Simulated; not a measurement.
**G0W0 on several functionals: CaS (Oldhamite)**

One-shot GW is not self-consistent; how far does the start matter for CaS (Oldhamite)?

Program: an electronic-structure code. Level of theory: G0W0 on several functionals, plane waves, PAW. Results are calculated unless marked as measured.

The database entry behind the starting cell differs from later determinations by our own check (0.1 to 0.3 % short, probably kX units), so it need not match the best structure at ambient conditions.

**1. The starting structure**

It takes space group Fm-3m (No. 225, cubic). The conventional cell has a = 5.686 Å, b = 5.686 Å, c = 5.686 Å, α = 90.00°, β = 90.00°, γ = 90.00°. Nearest to Ca lie 6 S at 2.84 Å. Nearest to S lie 6 Ca at 2.84 Å. Farther neighbours and most contacts between anions are not listed.

Structure file:

```cif
data_structure
_symmetry_space_group_name_H-M 'P 1'
_symmetry_Int_Tables_number 1
_cell_length_a 4.0206
_cell_length_b 4.0206
_cell_length_c 4.0206
_cell_angle_alpha 60.000
_cell_angle_beta 60.000
_cell_angle_gamma 60.000
_cell_volume 45.96
loop_
_atom_site_label
_atom_site_type_symbol
_atom_site_fract_x
_atom_site_fract_y
_atom_site_fract_z
_atom_site_occupancy
Ca1 Ca 0.00000 0.00000 0.00000 1
S2 S 0.50000 0.50000 0.50000 1
```

The cell and positions come from the Crystallography Open Database and are kept as given unless a step says otherwise.

**2. G0W0 on LDA**

G0W0 replaces the xc potential by the self-energy, built once from these orbitals. Only a window of levels is corrected, while the sums run over the empty bands that the input names. This step takes PAW set soft_1 files.

This step: G0W0 on LDA, plane waves, PAW; PAW set soft_1.

Contents of input.yaml:

```yaml
crystal:
  lattice:
    - [0.0, 2.843, 2.843]
    - [2.843, 0.0, 2.843]
    - [2.843, 2.843, 0.0]
  atoms:
    - { symbol: Ca, position: [0.0, 0.0, 0.0] }
    - { symbol: S, position: [0.5, 0.5, 0.5] }
kpoints:
  mp_grid: { grid: [6, 6, 6] }
hamiltonian:
  xc: lda
  pseudopotentials: { kind: paw, paw: { folder: soft_1 }, xc_functional: pbe }
scf:
  occupations: { method: fixed }
gw:
  n_empty_bands: 137
  ecut_chi: 120
  qp_bands: [v2, c2]
  qp_kpoints: band_edges
  screening: { model: contour_deformation }
```

Launch:

```bash
$ dft run input.yaml --threads 24 --pin off --max-ram 82944MiB --backend cuda --events-out ev --progress --plain --runs-dir out --devices 1 --max-vram 78GiB
```

Numbers of over 12 decimals in the logs are rounded to 6 here.

The program printed:

```text
GPUs: using 1 of 1 available (devices: 1).
Engine: dft, aarch64-unknown-linux-gnu
Pseudopotentials: kind: paw
Pseudopotential: Ca, paw, valence charge 10, recommended cutoff 420 eV (normal), soft_1/Ca.paw
Pseudopotential: S, paw, valence charge 6, recommended cutoff 420 eV (normal), soft_1/S.paw
Functional definition: SPW92
  exchange = slater_x
  correlation = pw_c
device memory: the entry about to start is reckoned to put 0.4 GiB on a device that reports 180.2 GiB free (of which the cap on the GPU budget leaves the run 78.0 GiB)
GPU FFT provider: cuFFT
GPU libraries: cuBLAS 13.8.1, cuFFT 12.4.0, cuSOLVER 12.3.2
GPU matrix products: emulated (plane waves: as basis.precision tells), large ones in fixed point in workspaces of 1.00 GiB
Crystal: 2 atoms, lattice volume = 45.958 Å³
Basis set: ecut = 420 eV, 893 PW (Γ)
Bands: 12, of which v1, the nominal top of the filled ones, is band 8 counted from 1 (7 counted from 0)
Symmetry: 48 space group operations
Space group: Fm-3m (ITA 225), of the structure as read, at distance tolerance 3.6e-5 Å
k-points: 16 of 216
Non-local potential: Ca, projectors of the file, l = 0: 3, l = 1: 2, l = 2: 2
Non-local potential: S, projectors of the file, l = 0: 2, l = 1: 2, l = 2: 1
PAW form: soft (Blöchl's): semilocal exchange-correlation on the pseudo side does not see the compensation charge
PAW frozen core: Ca, regenerated for the run's functional, and the local potential with it (the file was generated under x = pbe(κ = 0.804, μ = 0.219515), c = pbe(β = 0.066725))
PAW frozen core: S, regenerated for the run's functional, and the local potential with it (the file was generated under x = pbe(κ = 0.804, μ = 0.219515), c = pbe(β = 0.066725))
PAW one-centre angular grid: Ca, 110 points (default); XC on 64 Gauss nodes
PAW one-centre angular grid: S, 110 points (default); XC on 64 Gauss nodes
Initial density: superposition of atomic densities (chi_scale 0.1, normalization cell, long waves kept (reshape's long-wave potential 0.00 eV rms))
Initial wavefunctions: pseudopotential atomic-orbital guess
GPU buffer pool allocated for 19683 grid points (all kernels)
GPU transforms: local potential and band sums: pruned to the plane-wave sphere, on 25×27×27
Functional: x = slater, c = lda
SCF iter   1: F=—  HF=-2646.993661 eV  |F-HF|=—  |Δ(HF+E_count)|=         —  Δρ=3.50e-2  dr2=8.28e-1  ethr=3.10e-3  ⟨swp⟩=4.1  Hψ=1094  notcnv=0  defer=9
preconditioner: auto → none  [insulator: Δε(μ)=1.535 eV  Ē_g=8.208 eV  n_scr=14 (ndim 8)  ℏωp=15.5 eV  f_vac=0.000  ε∞_Penn≈4.6]
SCF iter   2: F=—  HF=-2646.692494 eV  |F-HF|=—  |Δ(HF+E_count)|=   3.01e-1  Δρ=1.31e-2  dr2=1.15e-1  ethr=3.10e-3  ⟨swp⟩=3.2  Hψ=555  notcnv=0  defer=16
SCF iter   3: F=—  HF=-2646.666432 eV  |F-HF|=—  |Δ(HF+E_count)|=   2.61e-2  Δρ=5.83e-3  dr2=1.30e-2  ethr=7.20e-4  ⟨swp⟩=2.3  Hψ=290  notcnv=0  defer=27
SCF iter   4: F=—  HF=-2646.665287 eV  |F-HF|=—  |Δ(HF+E_count)|=   1.14e-3  Δρ=2.11e-3  dr2=2.17e-3  ethr=8.13e-5  ⟨swp⟩=2.4  Hψ=248  notcnv=0  defer=26
SCF iter   5: F=—  HF=-2646.665095 eV  |F-HF|=—  |Δ(HF+E_count)|=   1.92e-4  Δρ=3.62e-4  dr2=6.36e-5  ethr=1.35e-5  ⟨swp⟩=3.7  Hψ=358  notcnv=0  defer=30
SCF iter   6: F=—  HF=-2646.665094 eV  |F-HF|=—  |Δ(HF+E_count)|=   5.72e-7  Δρ=3.23e-5  dr2=3.87e-7  ethr=3.97e-7  ⟨swp⟩=2.2  Hψ=321  notcnv=0  defer=27
SCF iter   7: F=-2646.665095 eV  HF=-2646.665095 eV  |F-HF|=1.63e-10  |Δ(HF+E_count)|=   8.64e-8  Δρ=1.80e-6  dr2=1.04e-9  ethr=6.25e-10  ⟨swp⟩=5.8  Hψ=1123  notcnv=0
SCF 1 converged in 7 iterations: F = -2646.665095 eV  dr2 = 1.04e-9
  greatest PAW one-centre occupation: 0.996 electrons in one spin orbital (limit 2), on the Ca atom at site 0 (counted from 0), in its partial waves of l = 0
device memory: the entry about to start is reckoned to put 0.5 GiB on a device that reports 180.1 GiB free (of which the cap on the GPU budget leaves the run 78.0 GiB)
NSCF: frozen V_eff on 16 k-points, pencils in batches of 32, up to order 48
the band table was solved once the SCF had ended and its energy, with any forces and stress, was formed, with the checks that follow a solve (1246 applications of the Hamiltonian). They found nothing against the state; the energy, forces and stress were not computed again (output.eigenvalues in the input reference)
device memory: the entry about to start is reckoned to put 11.2 GiB on a device that reports 179.1 GiB free (of which the cap on the GPU budget leaves the run 78.0 GiB)
NSCF: frozen V_eff on 16 k-points
G₀W₀ screening: q 1/16
[... further progress lines ...]
device memory: the entry about to start is reckoned to put 0.3 GiB on a device that reports 182.3 GiB free (of which the cap on the GPU budget leaves the run 78.0 GiB)
NSCF: frozen V_eff on 1 k-points
device memory: the entry about to start is reckoned to put 0.3 GiB on a device that reports 182.3 GiB free (of which the cap on the GPU budget leaves the run 78.0 GiB)
NSCF: frozen V_eff on 1 k-points
SCF converged after 7 iterations
Free energy (F): -2646.665095 eV
Harris-Foulkes:  -2646.665095 eV  (|F-HF|=1.63e-10)
Internal energy: -2646.665095 eV  (E = F + TS)
E sigma→0 (E₀):  -2646.665095 eV
Fermi energy:    5.803830 eV
--- Per-component energies (eV) ---
  E_band       = -135.921502
  E_kinetic    = 360.683464
  E_local      = -832.466127  (includes V_loc(G=0)·N_el)
  E_nonlocal   = 128.569382
  E_hartree    = 266.636117
  E_xc         = -215.546898
  E_vxc        = -242.347996  (∫ρ·V_xc dr)
  E_paw        = -1399.843303  (= ΣΔE_a)
  E_vpaw       = -83.632886  (= ΣTr[D̂ρ^β])
  E_aug_tail   = -0.000002  (compensation charges beyond the density's cutoff)
  E_ewald      = -955.134092
  E_core_change = 0.436364  (= ΣΔE_core)
  E_smearing   = -0.000000  (= −TS)
  E_closure    = -0.000000  (closes the sum)
  Σ components = -2646.665095   (vs F -2646.665095, Δ=0.00e0)
--- Band table (eV; the first three rows and the last of 16) ---
  k-point 0: bands = [... 4 lower, -5.5161, 5.8038, 5.8038, 5.8038, 9.7054, 9.7675, 9.7675, 9.7675]
  k-point 1: bands = [... 4 lower, -5.3236, 4.7124, 5.4190, 5.4190, 9.7702, 10.1627, 10.1627, 10.9813]
  k-point 2: bands = [... 4 lower, -4.9054, 3.2294, 4.8397, 4.8397, 10.1384, 11.1035, 11.1035, 12.3027]
  k-point 15: bands = [... 4 lower, -4.7831, 3.6903, 4.3537, 4.3756, 9.2877, 11.5364, 11.5431, 12.1925]
--- G₀W₀: contour deformation, 6 samples at zero and on the imaginary axis and 2 off it, 216 q-points, 137 empty bands' worth ---
  eigenvalues of the whole cell's RPA ε∞ on this k-mesh (on a slab, of 1 + 4πα/V) = 5.0182, 5.0182, 5.0182; static W/v taken at q = 0 is 0.199273
  bands read: the sum over 145 bands ends inside a degenerate multiplet in 2 slots, whose members it reads at an even weight; the widest, k=3: bands 145 to 146 (counted from 1) at 1/2 each
  gw.qp_kpoints: band_edges: 9 of 16 stored k-points solved, in 2 passes; an edge of the gap read off the rows below is read off those points alone
    valence top: of the k-points left out ik 5 came nearest to being solved in a further pass, in band 8 (counted from 1, as in the quasiparticle table): it holds the edge there only if its correction is more favourable than any solved in that band by at least 0.678 eV; those differ by 0.132 eV
    conduction bottom: of the k-points left out ik 5 came nearest to being solved in a further pass, in band 9 (counted from 1, as in the quasiparticle table): it holds the edge there only if its correction is more favourable than any solved in that band by at least 0.841 eV; those differ by 0.798 eV
    ik  band        ε_KS         Σx   Σc(E_QP)       V_xc       Z   E_QP_lin       E_QP  E_QP is
     0     7      5.8038   -18.0247     1.9194   -15.3313  0.7627     5.0217     5.0299  root
     0     8      5.8038   -18.0247     1.9194   -15.3313  0.7627     5.0217     5.0299  root
     0     9      9.7054    -6.8844    -4.1268   -11.6833  0.8011    10.3830    10.3774  root
     0    10      9.7675    -6.6174    -4.9177   -13.0447  0.7837    11.3182    11.2771  root
     1     7      5.4190   -17.6198     1.9478   -14.9425  0.7602     4.6816     4.6894  root
     1     8      5.4190   -17.6198     1.9478   -14.9425  0.7602     4.6816     4.6894  root
     1     9      9.7702    -6.4273    -4.6655   -12.3572  0.7884    11.0610    11.0346  root
     1    10     10.1627    -6.8269    -5.0928   -13.4895  0.7783    11.7806    11.7326  root
     2     7      4.8397   -17.3332     2.1186   -14.4986  0.7540     4.1152     4.1237  root
     2     8      4.8397   -17.3332     2.1186   -14.4986  0.7540     4.1152     4.1237  root
     2     9     10.1384    -6.0872    -4.5138   -11.6693  0.7895    11.2255    11.2066  root
     2    10     11.1035    -7.3083    -5.6213   -14.6744  0.7624    12.9249    12.8482  root
     3     7      4.6044   -17.2814     2.2129   -14.3484  0.7508     3.8752     3.8843  root
     3     8      4.6044   -17.2814     2.2129   -14.3484  0.7508     3.8752     3.8843  root
     3     9     10.8226    -5.2874    -4.0593    -9.9393  0.7972    11.4207    11.4152  root
     3    10     11.7018    -8.0789    -5.9459   -15.7772  0.7456    13.5459    13.4543  root
     4     7      5.4746   -17.6856     1.9732   -14.9398  0.7611     4.6934     4.7021  root
     4     8      5.4746   -17.6856     1.9732   -14.9398  0.7611     4.6934     4.7021  root
     4     9      9.1745    -6.1679    -4.6008   -12.0982  0.7912    10.5320    10.5040  root
     4    10     10.3582    -7.4206    -4.4970   -13.0090  0.7912    11.4673    11.4496  root
     9     7      5.0933   -17.6716     2.1540   -14.6975  0.7576     4.2625     4.2732  root
     9     8      5.0933   -17.6716     2.1540   -14.6975  0.7576     4.2625     4.2732  root
     9     9      8.2951    -5.8211    -4.2102   -11.1692  0.7993     9.4502     9.4328  root
     9    10     11.0309    -8.6034    -5.2528   -15.7549  0.7747    13.0016    12.9297  root
[...]
12     7      4.9785   -17.7610     2.2345   -14.6785  0.7562     4.1189     4.1307  root
    12     8      4.9785   -17.7610     2.2345   -14.6785  0.7562     4.1189     4.1307  root
    12     9      7.9421    -5.7508    -4.0675   -10.8948  0.8018     9.0331     9.0185  root
    12    10     11.2691    -8.7857    -5.3956   -16.1429  0.7712    13.3119    13.2307  root
    14     7      4.1086   -17.0138     2.4551   -13.7192  0.7477     3.2548     3.2692  root
    14     8      4.5231   -17.3561     2.3031   -14.2695  0.7504     3.7284     3.7396  root
    14     9     10.5225    -7.0697    -4.9941   -13.4545  0.7736    11.9526    11.9133  root
    14    10     10.6423    -7.0112    -5.1279   -13.5841  0.7709    12.1318    12.0873  root
```

The job ended after 3.5 s (1 × NVIDIA GB200 (shared by 2 runs) with 24 threads of Arm Neoverse V2, shared host; peak memory 1.1 GiB; 12 s of CPU time).

In the SCF lines HF is the Harris–Foulkes energy and dr2 the Hartree energy of the density residual, in eV; the loop may stop once dr2 is under the threshold and the program's other checks hold. Hψ counts applications of the Hamiltonian.

Numbers from this step:

* bands summed: 145
* RPA ε∞ on this mesh (eigenvalues): 5.018, 5.018, 5.018
* plane waves in the screening matrix: 137
* q-points in the mesh: 216
* G0W0 gap on the mesh: 3.989 eV
* k of the valence top: 0, 0, 0
* k of the conduction bottom: 0, -0.5, -0.5
* starting gap on the mesh: 2.138 eV
* Z at the valence top: 0.7627
* Z at the conduction bottom: 0.8018
* least direct G0W0 gap on the computed points: 4.888 eV

The gap on the mesh goes from 2.14 eV to 3.99 eV, a correction of +1.85 eV. Between the two edge states, bare exchange in place of the xc potential would open the gap by 7.84 eV, and correlation takes back 5.99 eV.

(Part 1 of 2 ends here.)

[Paths, hosts, dates, memory and timing lines, banners, echoed tables and standing remarks are left out of the program output.]

[Logs are printed without paths, hosts, clocks, repeated set-up lines and the standing remarks that a program may print on its own settings, such as how far it seeks lower states.]

[Runs of the session that timed out or met a known fault of the program may be left out.]

[Cells called generated may have been cut or substituted from an entry of the Crystallography Open Database or the Materials Project.]

[Hosts, paths, dates, database ids (printed as entryN), source tags and the programs' standing remarks are cut or masked in the printed files.]
